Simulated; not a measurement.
# From PBE to G0W0: As2S3 (layers cut from the bulk crystal)

How far does one-shot GW move the PBE gap of As2S3 (layers cut from the bulk crystal)?

Calculated with an electronic-structure code; PBE, then G0W0 on it, plane waves, PAW.

## 1. Set-up

The cell holds 10 atoms: 6 S and 4 As. Cell: a = 11.400 Å, b = 4.238 Å, c = 28.500 Å, α = 90.0°, β = 90.0°, γ = 90.0°. It derives from As2S3. Vacuum lies along c.

The structure was relaxed with PBE-D3(BJ). The runs that relaxed it are not among those shown. The Coulomb interaction is cut off across the vacuum.

## 2. The PBE band structure

The cheap functional maps the bands first; the places of the edges decide which points the dearer methods must see.

This step: DFT, PBE, plane waves, PAW; PAW set soft_1.

input.yaml reads:

```yaml
crystal:
  lattice:
    - [11.3996510795, -0.0691306813, 0.0]
    - [0.0245400751, 4.2379591174, 0.0]
    - [0.0, 0.0, 28.5]
  atoms:
    - { symbol: S, position: [0.841108128, 0.4887021618, 0.4532245539] }
    - { symbol: S, position: [0.4079922108, 0.4887692093, 0.4531741895] }
    - { symbol: As, position: [0.9832958813, 0.1356161362, 0.4763488032] }
    - { symbol: As, position: [0.2657356558, 0.1356790648, 0.4763137362] }
    - { symbol: S, position: [0.624558124, 0.9506034279, 0.4891016343] }
    - { symbol: S, position: [0.124558124, 0.4506034279, 0.5108983657] }
    - { symbol: As, position: [0.7657356558, 0.6356790648, 0.5236862638] }
    - { symbol: As, position: [0.4832958813, 0.6356161362, 0.5236511968] }
    - { symbol: S, position: [0.9079922108, 0.9887692093, 0.5468258105] }
    - { symbol: S, position: [0.341108128, 0.9887021618, 0.5467754461] }
  periodic: [true, true, false]
kpoints:
  mp_grid: { grid: [2, 4, 1] }
  band_path:
    path: [[0, 0, 0], [0.5, 0, 0], [0.5, 0.5, 0], [0, 0.5, 0], [0, 0, 0]]
    npoints: 10
hamiltonian:
  xc: pbe
  pseudopotentials: { kind: paw, paw: { folder: soft_1 } }
scf:
  occupations: { method: fermi_dirac, width: 0.02 }
  n_extra_bands: 7
output:
  eigenvalues: true
  write_density: true
  write_potential: true
  elf: true
  volumetric_format: npy
```

Run with:

```bash
> dft run input.yaml --threads 8 --pin off --max-ram 17510MiB --backend cpu --events-out ev --progress --plain --runs-dir out
```

Numbers of over 12 decimals in the logs are rounded to 6 here.

The program printed:

```text
scf.n_extra_bands = 7 over 48 filled bands (N_el = 96.0): the run solves 55 bands
Engine: dft, x86_64-unknown-linux-gnu
Pseudopotentials: kind: paw
Pseudopotential: S, paw, valence charge 6, recommended cutoff 420 eV (normal), soft_1/S.paw
Pseudopotential: As, paw, valence charge 15, recommended cutoff 420 eV (normal), soft_1/As.paw
Functional definition: PBE
  parameter kappa = 0.804
  parameter beta = 0.066725
  exchange = pbe_x(kappa = kappa, mu = beta*pi^2/3)
  correlation = pbe_c(beta = beta)
Crystal: 10 atoms, lattice volume = 1376.919 Å³
Basis set: ecut = 420 eV, 26895 PW (Γ)
Bands: 55, of which v1, the nominal top of the filled ones, is band 48 counted from 1 (47 counted from 0)
Symmetry: 2 space group operations
Space group: Pc (ITA 7), of the structure as read, at distance tolerance 1.1e-4 Å
k-points: 6 of 8 (time reversal used)
Non-local potential: S, projectors of the file, l = 0: 2, l = 1: 2, l = 2: 1
Non-local potential: As, projectors of the file, l = 0: 2, l = 1: 2, l = 2: 3, l = 3: 1
PAW form: soft (Blöchl's): semilocal exchange-correlation on the pseudo side does not see the compensation charge
PAW one-centre angular grid: S, 110 points (default); XC on 64 Gauss nodes
PAW one-centre angular grid: As, 590 points (default); XC on 64 Gauss nodes
Initial density: superposition of atomic densities (neutral atoms: chi_scale 0, normalization atom)
Initial wavefunctions: pseudopotential atomic-orbital guess
Functional: x = pbe(κ = 0.804, μ = 0.219515), c = pbe(β = 0.066725)
SCF iter   1: F=—  HF=-24839.567168 eV  |F-HF|=—  |Δ(HF+E_count)|=         —  Δρ=1.68e-2  dr2=5.61e0  ethr=3.10e-3  ⟨swp⟩=11.0  Hψ=1734  notcnv=0
preconditioner: auto → Resta (q_TF=auto, 1.750 Å⁻¹)  ε∞=1.7  [insulator: Δε(μ)=2.569 eV  Ē_g=8.941 eV  σ=0.020 eV  W_gap=1.00  n_scr=126 (ndim 8)  ℏωp=7.5 eV  f_vac=0.784  D(μ)=0.00/eV (n_scr^D=0)  ε∞_Penn≈1.7  vacuum switching on, ρ_ref=5.8e-3 e/Å³]
SCF iter   2: F=—  HF=-24838.385124 eV  |F-HF|=—  |Δ(HF+E_count)|=    1.18e0  Δρ=8.14e-3  dr2=1.02e0  ethr=3.10e-3  ⟨swp⟩=3.8  Hψ=626  notcnv=0  defer=10
SCF iter   3: F=—  HF=-24838.197089 eV  |F-HF|=—  |Δ(HF+E_count)|=   1.88e-1  Δρ=4.07e-3  dr2=1.65e-1  ethr=1.06e-3  ⟨swp⟩=3.7  Hψ=642  notcnv=0  defer=10
SCF iter   4: F=—  HF=-24838.183082 eV  |F-HF|=—  |Δ(HF+E_count)|=   1.40e-2  Δρ=1.25e-3  dr2=1.55e-2  ethr=1.71e-4  ⟨swp⟩=3.0  Hψ=567  notcnv=0  defer=10
SCF iter   5: F=—  HF=-24838.183206 eV  |F-HF|=—  |Δ(HF+E_count)|=   1.24e-4  Δρ=2.72e-4  dr2=1.64e-3  ethr=1.61e-5  ⟨swp⟩=3.0  Hψ=661  notcnv=0  defer=10
SCF iter   6: F=—  HF=-24838.182984 eV  |F-HF|=—  |Δ(HF+E_count)|=   2.22e-4  Δρ=8.34e-5  dr2=6.71e-5  ethr=1.71e-6  ⟨swp⟩=2.5  Hψ=497  notcnv=0  defer=10
SCF iter   7: F=—  HF=-24838.183054 eV  |F-HF|=—  |Δ(HF+E_count)|=   7.00e-5  Δρ=2.88e-5  dr2=7.99e-6  ethr=6.99e-8  ⟨swp⟩=2.7  Hψ=649  notcnv=0  defer=10
SCF iter   8: F=—  HF=-24838.183053 eV  |F-HF|=—  |Δ(HF+E_count)|=   6.79e-7  Δρ=5.83e-6  dr2=4.77e-7  ethr=8.32e-9  ⟨swp⟩=3.0  Hψ=701  notcnv=0  defer=10
SCF iter   9: F=-24838.183054 eV  HF=-24838.183054 eV  |F-HF|=4.74e-8  |Δ(HF+E_count)|=   9.03e-8  Δρ=1.89e-6  dr2=8.53e-8  ethr=1.04e-10  ⟨swp⟩=15.8  Hψ=1468  notcnv=0
SCF 1 converged in 9 iterations: F = -24838.183054 eV  dr2 = 8.53e-8
  greatest PAW one-centre occupation: 0.999 electrons in one spin orbital (limit 2), on the As atom at site 2 (counted from 0), in its partial waves of l = 2
NSCF: frozen V_eff on 41 k-points
WARN: The output density's exchange-correlation potential varies sharply where the density is thin. Do not read a vacuum level from v_tot or v_xc, or from such a field of the output density. On a cell that repeats whose density bears no net charge and no dipole along the vacuum's axis use v_es (v_loc + v_h of the components); under efield.dipole_correction with no amplitude use v_es + v_field, which holds any externa [...]
SCF converged after 9 iterations
Free energy (F): -24838.183054 eV
Harris-Foulkes:  -24838.183054 eV  (|F-HF|=4.74e-8)
Internal energy: -24838.183054 eV  (E = F + TS)
E sigma→0 (E₀):  -24838.183054 eV
Fermi energy:    -4.786590 eV
--- Per-component energies (eV) ---
  E_band       = -2286.966780
  E_kinetic    = 1010.214212
  E_local      = -113668.395720  (includes V_loc(G=0)·N_el)
  E_nonlocal   = -1360.288883
  E_hartree    = 56511.689288
  E_xc         = -808.113523
  E_vxc        = -781.396714  (∫ρ·V_xc dr)
  E_paw        = -11706.540691  (= ΣΔE_a)
  E_vpaw       = -510.495990  (= ΣTr[D̂ρ^β])
  E_aug_tail   = -0.000028  (compensation charges beyond the density's cutoff)
  E_ewald      = 45183.252292
  E_smearing   = -0.000000  (= −TS)
  E_closure    = 0.000000  (closes the sum)
  Σ components = -24838.183054   (vs F -24838.183054, Δ=0.00e0)
--- Band table (eV; the first three rows and the last of 6) ---
  k-point 0: bands = [... 44 lower, -6.4092, -6.3127, -6.1729, -6.0495, -3.7771, -3.2879, -3.0576, -3.0403, ... 3 higher]
  k-point 1: bands = [... 44 lower, -6.3610, -6.2815, -6.2497, -5.8109, -3.4470, -3.3352, -2.7530, -2.5714, ... 3 higher]
  k-point 2: bands = [... 44 lower, -6.4349, -6.4349, -6.2849, -6.2849, -2.8499, -2.8499, -1.9895, -1.9895, ... 3 higher]
  k-point 5: bands = [... 44 lower, -6.3596, -6.3592, -5.8713, -5.8688, -2.8786, -2.8773, -2.4055, -2.4054, ... 3 higher]
```

Run time: 24 s. Hardware: 8 threads of AMD EPYC 7B13 (Zen 3), shared host; peak memory 4.4 GiB; 3 min of CPU time.

This step gave:

| Property | Result |
| --- | --- |
| filled bands | 48 |
| gap | 2.034 eV |
| valence top at | k = (0.000, 0.250, 0.000) |
| conduction bottom at | Γ |
| least direct gap | 2.272 eV |
| cell height | 28.50 Å |
| thickness between outer atoms | 2.669 Å |
| ionisation potential (top face) | 5.811 eV |
| electron affinity (top face) | 3.777 eV |

The gap is indirect, with the least direct gap 0.24 eV higher.

Electronic bands along the path, in eV, zero at the top of the highest nominally filled band:

```
  point  band 45  band 46  band 47  band 48  band 49  band 50  band 51  band 52
      Γ    -0.60    -0.50    -0.36    -0.24     2.03     2.52     2.75     2.77
halfway    -0.62    -0.62    -0.24    -0.20     2.11     2.56     2.63     2.72
      X    -0.64    -0.64    -0.17    -0.17     2.34     2.34     2.65     2.65
halfway    -0.45    -0.45    -0.24    -0.24     2.66     2.66     3.22     3.22
      S    -0.55    -0.55    -0.06    -0.06     2.93     2.93     3.41     3.41
halfway    -0.70    -0.70    -0.22    -0.21     2.96     2.96     3.52     3.52
      Y    -0.62    -0.62    -0.47    -0.47     2.96     2.96     3.82     3.82
halfway    -0.55    -0.47    -0.44     0.00     2.36     2.48     3.06     3.24
      Γ    -0.60    -0.50    -0.36    -0.24     2.03     2.52     2.75     2.77
```

ELF in the ca plane at fractional y = 0.451, with atoms of S within 0.2 Å of it. It is the smooth field of the valence electrons, not physical close to the nuclei.

Ten even steps from '0' (0.00) to '9' (0.93), each cell a mean:
```
00000000000000000012344321100000000000000000
00000000000000001246787641000000000000000000
00000000000000002578767752100000000000000000
00000000000000013689502764344310000000000000
00000000000000014799866875678752000000000000
00000000000000013689998755789986200000000000
00000000000000001346664224789997300000000000
00000000000000000001100012467753100000000000
00000000000000000000000000011100000000000000
00000000000000000000000001233321000000000000
00000000000000000122221113688875200000000000
00000000000000002468886445789997300000000000
00000000000000013689998866688984100000000000
00000000000000014799724775566631000000000000
00000000000000013688513763222100000000000000
00000000000000001468888752000000000000000000
00000000000000000124566531000000000000000000
00000000000000000001123322210000000000000000
00000000000000000000012466664200000000000000
00000000000000000000014787689751000000000000
00000000000000000000026872179974100000000000
00000000000000000000026883289973000000000000
00000000000000000000013688787630000000000000
00000000000000000000012345432100000000000000
```
Columns run along c (16.0 Å, from fractional 0.18 to 0.75 of the cell), rows up along a (11.4 Å). Atoms in or near the plane, at fractional coordinates: S at (0.45, 0.84), S at (0.45, 0.41), S at (0.51, 0.12).

Valence density in the ca plane at fractional y = 0.451, with atoms of S within 0.2 Å of it. It is the smooth field of the valence electrons, not physical close to the nuclei.

Values in units of 1e-1 e/Å³, 13 rows by 16 columns, each cell a mean:
```
0.0 0.0 0.0 0.0 0.0 0.0 0.3 2.4 2.8 0.8 0.3 0.1 0.0 0.0 0.0 0.0
0.0 0.0 0.0 0.0 0.0 0.0 1.4 7.9 7.3 1.6 0.8 0.2 0.0 0.0 0.0 0.0
0.0 0.0 0.0 0.0 0.0 0.0 1.3 8.5 7.6 4.9 3.5 0.4 0.0 0.0 0.0 0.0
0.0 0.0 0.0 0.0 0.0 0.0 0.2 1.5 1.7 3.8 3.3 0.4 0.0 0.0 0.0 0.0
0.0 0.0 0.0 0.0 0.0 0.0 0.0 0.1 0.3 0.8 0.7 0.1 0.0 0.0 0.0 0.0
0.0 0.0 0.0 0.0 0.0 0.0 0.1 0.3 0.6 1.7 1.6 0.2 0.0 0.0 0.0 0.0
0.0 0.0 0.0 0.0 0.0 0.0 0.6 4.8 4.4 5.3 4.3 0.4 0.0 0.0 0.0 0.0
0.0 0.0 0.0 0.0 0.0 0.0 1.7 8.6 8.1 3.2 1.9 0.3 0.0 0.0 0.0 0.0
0.0 0.0 0.0 0.0 0.0 0.0 0.8 6.0 5.4 1.0 0.4 0.1 0.0 0.0 0.0 0.0
0.0 0.0 0.0 0.0 0.0 0.0 0.1 0.9 1.9 1.4 0.4 0.1 0.0 0.0 0.0 0.0
0.0 0.0 0.0 0.0 0.0 0.0 0.0 0.3 3.7 7.9 3.1 0.1 0.0 0.0 0.0 0.0
0.0 0.0 0.0 0.0 0.0 0.0 0.0 0.3 5.2 8.1 5.3 0.2 0.0 0.0 0.0 0.0
0.0 0.0 0.0 0.0 0.0 0.0 0.0 0.4 2.4 4.3 1.3 0.1 0.0 0.0 0.0 0.0
```
Columns run along c (16.0 Å, from fractional 0.18 to 0.75 of the cell), rows up along a (11.4 Å). Atoms in or near the plane, at fractional coordinates: S at (0.45, 0.84), S at (0.45, 0.41), S at (0.51, 0.12).

## 3. The quasiparticle correction

Now the one-shot GW correction: screening in the RPA, then the self-energy of the levels asked for. This step takes PAW set soft_1 files.

This step: G0W0 on PBE, plane waves, PAW; PAW set soft_1.

Changes to input.yaml since step 2:

```diff
@@ -19,5 +19,2 @@
   mp_grid: { grid: [2, 4, 1] }
-  band_path:
-    path: [[0, 0, 0], [0.5, 0, 0], [0.5, 0.5, 0], [0, 0.5, 0], [0, 0, 0]]
-    npoints: 10
 hamiltonian:
@@ -26,9 +23,9 @@
 scf:
-  occupations: { method: fermi_dirac, width: 0.02 }
-  n_extra_bands: 7
-output:
-  eigenvalues: true
-  write_density: true
-  write_potential: true
-  elf: true
-  volumetric_format: npy
+  occupations: { method: fixed }
+  convergence: { dr2_threshold: 1.0e-10 }
+gw:
+  n_empty_bands: 1105
+  ecut_chi: 50.0
+  qp_bands: [v3, c3]
+  qp_kpoints: band_edges
+  screening: { model: contour_deformation }
```

The program printed:

```text
[...]
Crystal: 10 atoms, lattice volume = 1376.919 Å³
Basis set: ecut = 420 eV, 26895 PW (Γ)
Bands: 58, of which v1, the nominal top of the filled ones, is band 48 counted from 1 (47 counted from 0)
Symmetry: 2 space group operations
[...]
k-points: 6 of 8 (time reversal used)
[...]
SCF iter   1: F=—  HF=-24839.558816 eV  |F-HF|=—  |Δ(HF+E_count)|=         —  Δρ=1.67e-2  dr2=5.54e0  ethr=3.10e-3  ⟨swp⟩=7.5  Hψ=1528  notcnv=0  defer=47
[...]
SCF iter  13: F=-24838.183054 eV  HF=-24838.183054 eV  |F-HF|=1.93e-10  |Δ(HF+E_count)|=  8.37e-11  Δρ=3.35e-8  dr2=2.60e-11  ethr=1.00e-12  ⟨swp⟩=19.2  Hψ=1588  notcnv=0
SCF 1 converged in 13 iterations: F = -24838.183054 eV  dr2 = 2.60e-11
[...]
NSCF: frozen V_eff on 6 k-points
WARN: eigensolver did not converge (k=5): 2 band(s) unlocked after 6 eigensolves, warm-restarted (20 sweeps on the last) at ethr=1.32e-11 eV (storage-precision floor; scheduled 1.00e-12 eV) (lowest unlocked band 1156, counted from 0; max residual 7.98e-5 eV among the unlocked bands, 7.98e-5 eV over every band; other slots of this pass that fall short are told together in one closing line; warning suppressed until the next SCF loop or pass starts)
G₀W₀ screening: q 1/6
[... further progress lines ...]
[...]
SCF converged after 13 iterations
Free energy (F): -24838.183054 eV
[...]
Internal energy: -24838.183054 eV  (E = F + TS)
E sigma→0 (E₀):  -24838.183054 eV
Fermi energy:    -5.810982 eV
[...]
--- Band table (eV; the first three rows and the last of 6) ---
  k-point 0: bands = [... 44 lower, -6.4092, -6.3128, -6.1730, -6.0496, -3.7772, -3.2880, -3.0576, -3.0403, ... 6 higher]
  k-point 1: bands = [... 44 lower, -6.3610, -6.2815, -6.2498, -5.8110, -3.4470, -3.3353, -2.7530, -2.5715, ... 6 higher]
  k-point 2: bands = [... 44 lower, -6.4350, -6.4350, -6.2849, -6.2849, -2.8500, -2.8500, -1.9895, -1.9895, ... 6 higher]
  k-point 5: bands = [... 44 lower, -6.3596, -6.3593, -5.8714, -5.8688, -2.8786, -2.8773, -2.4056, -2.4054, ... 6 higher]
--- G₀W₀: contour deformation, 6 samples at zero and on the imaginary axis and 1 off it, 8 q-points, 1105 empty bands' worth ---
  eigenvalues of the whole cell's RPA ε∞ on this k-mesh (on a slab, of 1 + 4πα/V) = 1.1338, 2.1155, 2.3076; static W/v taken at q = 0 is 0.641753
  band pass: the eigensolver left bands unlocked in 1 slot; of largest residual, k=5: 1 band unlocked, the lowest band 1157 (counted from 1), max residual 7.98e-5 eV over all its bands; `*` marks the rows of those k-points, and any row can be off: every row's sums read bands of every k-point
  bands read: the sum over 1153 bands ends inside a degenerate multiplet in 2 slots, whose members it reads at an even weight; the widest, k=2: bands 1153 to 1154 (counted from 1) at 1/2 each
  gw.qp_kpoints: band_edges: 6 of 6 stored k-points solved, in 1 pass; an edge of the gap read off the rows below is read off those points alone
    ik  band        ε_KS         Σx   Σc(E_QP)       V_xc       Z   E_QP_lin       E_QP  E_QP is
     0    46     -6.3128   -17.7252     1.9172   -15.3234  0.7321    -6.8037    -6.7974  root
     0    47     -6.1730   -17.5588     2.3992   -14.5637  0.7220    -6.7797    -6.7688  root
     0    48     -6.0496   -17.0931     1.9522   -14.5708  0.7333    -6.6284    -6.6195  root
     0    49     -3.7772    -7.9700    -3.0252   -11.8862  0.7675    -2.8662    -2.8861  root
     0    50     -3.2880    -9.0956    -3.0893   -13.0626  0.7610    -2.3917    -2.4102  root
     0    51     -3.0576    -9.9637    -3.1462   -14.1216  0.7549    -2.0186    -2.0459  root
     1    46     -6.2815   -17.8925     2.4582   -14.8806  0.7211    -6.8444    -6.8352  root
     1    47     -6.2498   -17.7031     2.1362   -15.0258  0.7273    -6.7991    -6.7908  root
     1    48     -5.8110   -17.7032     1.9343   -15.2701  0.7346    -6.3161    -6.3098  root
     1    49     -3.4470    -8.2668    -3.1162   -12.3259  0.7638    -2.4801    -2.5040  root
     1    50     -3.3353    -9.7058    -3.2076   -13.9150  0.7616    -2.3086    -2.3337  root
     1    51     -2.7530    -8.7558    -3.3519   -13.0772  0.7559    -1.7556    -1.7836  root
     2    46     -6.4350   -17.2281     2.1793   -14.4623  0.7251    -7.0317    -7.0213  root
     2    47     -6.2849   -17.2999     2.1895   -14.5275  0.7258    -6.8779    -6.8678  root
     2    48     -6.2849   -17.2999     2.1895   -14.5275  0.7258    -6.8779    -6.8678  root
     2    49     -2.8500    -9.5456    -3.2496   -13.8302  0.7539    -1.7835    -1.8149  root
     2    50     -2.8500    -9.5456    -3.2496   -13.8302  0.7539    -1.7835    -1.8149  root
     2    51     -1.9895    -9.2561    -3.4276   -13.6625  0.7437    -0.9775    -1.0108  root
     3    46     -6.4496   -17.6279     2.4148   -14.6141  0.7208    -7.0598    -7.0486  root
     3    47     -5.9787   -17.4934     2.0583   -14.8916  0.7310    -6.5303    -6.5223  root
     3    48     -5.9787   -17.4934     2.0583   -14.8916  0.7310    -6.5303    -6.5223  root
     3    49     -3.4757    -8.0624    -3.1279   -12.1058  0.7643    -2.5378    -2.5602  root
     3    50     -3.4757    -8.0624    -3.1279   -12.1058  0.7643    -2.5378    -2.5602  root
     3    51     -3.1621    -9.3385    -3.2048   -13.5028  0.7585    -2.1789    -2.2026  root
     4    46     -6.2637   -17.4713     2.1091   -14.8053  0.7290    -6.8292    -6.8205  root
     4    47     -6.0526   -17.4869     2.0977   -14.8431  0.7296    -6.6070    -6.5987  root
     4    48     -6.0523   -17.4870     2.0973   -14.8438  0.7296    -6.6065    -6.5983  root
     4    49     -3.1516    -8.6419    -3.2333   -12.8672  0.7592    -2.1316    -2.1596  root
     4    50     -3.1513    -8.6406    -3.2333   -12.8659  0.7592    -2.1313    -2.1594  root
     4    51     -2.5932    -9.6061    -3.3443   -13.9427  0.7497    -1.5717    -1.6008  root
     5    46     -6.3593   -17.6668     2.1041   -15.0517  0.7291    -6.8775    -6.8703  root *
     5    47     -5.8714   -17.7351     1.9991   -15.2215  0.7340    -6.3928    -6.3860  root *
     5    48     -5.8688   -17.7359     1.9979   -15.2240  0.7340    -6.3896    -6.3828  root *
     5    49     -2.8786   -10.0753    -3.3341   -14.4810  0.7556    -1.7749    -1.8071  root *
     5    50     -2.8773   -10.0757    -3.3343   -14.4817  0.7556    -1.7735    -1.8056  root *
     5    51     -2.4056    -8.4064    -3.4235   -12.8059  0.7499    -1.3973    -1.4296  root *
```

Elapsed: 17 min, on 8 threads; peak memory 12 GiB; 2.1 h of CPU time.

This step gave:

| Item | Value |
| --- | --- |
| bands summed | 1153 |
| plane waves in the screening matrix | 1117 |
| q-points in the mesh | 8 |
| G0W0 gap on the mesh | 3.424 eV |
| k of the valence top | 0, 0.25, 0 |
| k of the conduction bottom | 0, 0, 0 |
| starting gap on the mesh | 2.034 eV |
| Z at the valence top | 0.7346 |
| Z at the conduction bottom | 0.7675 |
| least direct G0W0 gap on the computed points | 3.733 eV |

The gap on the mesh goes from 2.03 eV to 3.42 eV, a correction of +1.39 eV. Between the two edge states, bare exchange in place of the xc potential would open the gap by 6.35 eV, and correlation takes back 4.96 eV.

Limits: finite bands, cutoff and mesh; coarse mesh for a sheet; no spin-orbit coupling. v1 is the top filled band, c1 the lowest empty one. Levels before and after the correction, in eV, zero at the valence-band top of each column:

|  | conduction bottom | valence top |
| --- | --- | --- |
| Kohn-Sham | 2.03 | 0.00 |
| G0W0 | 3.42 | 0.00 |

|  | level | occupation | energy (eV) |
| --- | --- | --- | --- |
| Kohn-Sham | Γ v3 | 2 | -0.502 |
| Kohn-Sham | Γ v2 | 2 | -0.362 |
| Kohn-Sham | Γ v1 | 2 | -0.239 |
| Kohn-Sham | Γ c1 | 0 | 2.034 |
| Kohn-Sham | Γ c2 | 0 | 2.523 |
| Kohn-Sham | Γ c3 | 0 | 2.753 |
| Kohn-Sham | (0 0.25 0) v3 | 2 | -0.471 |
| Kohn-Sham | (0 0.25 0) v2 | 2 | -0.439 |
| Kohn-Sham | (0 0.25 0) v1 | 2 | 0.000 |
| Kohn-Sham | (0 0.25 0) c1 | 0 | 2.364 |
| Kohn-Sham | (0 0.25 0) c2 | 0 | 2.476 |
| Kohn-Sham | (0 0.25 0) c3 | 0 | 3.058 |
| G0W0 | Γ v3 | 2 | -0.488 |
| G0W0 | Γ v2 | 2 | -0.459 |
| G0W0 | Γ v1 | 2 | -0.310 |
| G0W0 | Γ c1 | 0 | 3.424 |
| G0W0 | Γ c2 | 0 | 3.900 |
| G0W0 | Γ c3 | 0 | 4.264 |
| G0W0 | (0 0.25 0) v3 | 2 | -0.525 |
| G0W0 | (0 0.25 0) v2 | 2 | -0.481 |
| G0W0 | (0 0.25 0) v1 | 2 | 0.000 |
| G0W0 | (0 0.25 0) c1 | 0 | 3.806 |
| G0W0 | (0 0.25 0) c2 | 0 | 3.976 |
| G0W0 | (0 0.25 0) c3 | 0 | 4.526 |

The parts of the quasiparticle energy at the two band edges (eV; QP = start + Σx + Σc − Vxc):

| run | edge | start | Σx | Σc | Vxc | Z | QP |
| --- | --- | --- | --- | --- | --- | --- | --- |
| G0W0 | valence top | -5.81 | -17.70 | 1.93 | -15.27 | 0.73 | -6.31 |
| G0W0 | conduction bottom | -3.78 | -7.97 | -3.03 | -11.89 | 0.77 | -2.89 |

(Part 1 of 2 ends here.)

[Paths, hosts, dates, memory and timing lines, banners, echoed tables and standing remarks are left out of the program output.]

[Logs are printed without paths, hosts, clocks, repeated set-up lines and the standing remarks that a program may print on its own settings, such as how far it seeks lower states.]

[Runs of the session that timed out or met a known fault of the program may be left out.]

[Cells called generated may have been cut or substituted from an entry of the Crystallography Open Database or the Materials Project.]

[Hosts, paths, dates, database ids (printed as entryN), source tags and the programs' standing remarks are cut or masked in the printed files.]
